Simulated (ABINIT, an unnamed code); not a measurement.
**P (Cmce): zone-centre phonons**

It takes space group Cmce (No. 64, orthorhombic). The conventional cell has a = 3.313 Å, b = 10.147 Å, c = 4.069 Å, α = 90.00°, β = 90.00°, γ = 90.00°. Nearest to P lie 3 P at 2.22 to 2.24 Å.

```
P
1.0
     1.65660   -5.07364    0.00000
     1.65660    5.07364    0.00000
     0.00000    0.00000    4.06870
P
4
Direct
  0.89300 0.10700 0.06834
  0.60700 0.39300 0.56834
  0.10700 0.89300 0.93166
  0.39300 0.60700 0.43166
```

| Item | Value |
| --- | --- |
| method | DFT LDA, scalar-relativistic, plane waves, PseudoDojo norm-conserving pseudopotentials |
| program | ABINIT 10.8.3 |
| settings of one run | cutoff 18 Ha, 8×8×6 k-mesh, nonlocal form spherical harmonics, Gaussian occupations, smearing width 0.01 Ha, q point (0, 0, 0), tolvrs 1.00e-10 |
| notes | In a metal the frequencies hang on the k mesh and the smearing, most of all near Kohn anomalies. |
| space group after relaxation | Cmce |
| volume per atom | 17.1 Å³ |
| highest optical zone-centre mode (no LO-TO term) | 452.0 cm⁻¹ |
| lowest optical zone-centre mode | 86.7 cm⁻¹ |
| imaginary optical modes at the zone centre (no q mesh in this session) | none |

At the LDA level the optical modes of P (Cmce) at the zone centre run from 87 to 452 cm⁻¹. These are harmonic frequencies at zero temperature: anharmonic shifts and linewidths and thermal expansion are left out.

Wall times in the study that this comes from, which may hold more runs than are used here (LDA, P, 4 atoms), on shared hosts:

| program | run | k-mesh | cutoff | hardware | runs | wall time |
| --- | --- | --- | --- | --- | --- | --- |
| unnamed code | SCF | 6×6×4 | 489.8 eV | 4 threads of Arm Neoverse V1 | 1 | 1.3 s |
| unnamed code | cell relaxation | 8×8×6 | 489.8 eV | 4 threads of Arm Neoverse V1 | 1 | 17 s |
| unnamed code | cell relaxation | 10×10×8 | 489.8 eV | 4 threads of Arm Neoverse V1 | 1 | 21 s |

Each time is that of one step. Some steps read the files of earlier runs, which need not all be listed here.

[Host names and launcher messages were left out of these logs when they were recorded.]

[Logs are printed without paths, hosts, clocks, repeated set-up lines and the standing remarks that a program may print on its own settings, such as how far it seeks lower states.]

[Hosts, paths, dates, database ids (printed as entryN), source tags and the programs' standing remarks are cut or masked in the printed files.]
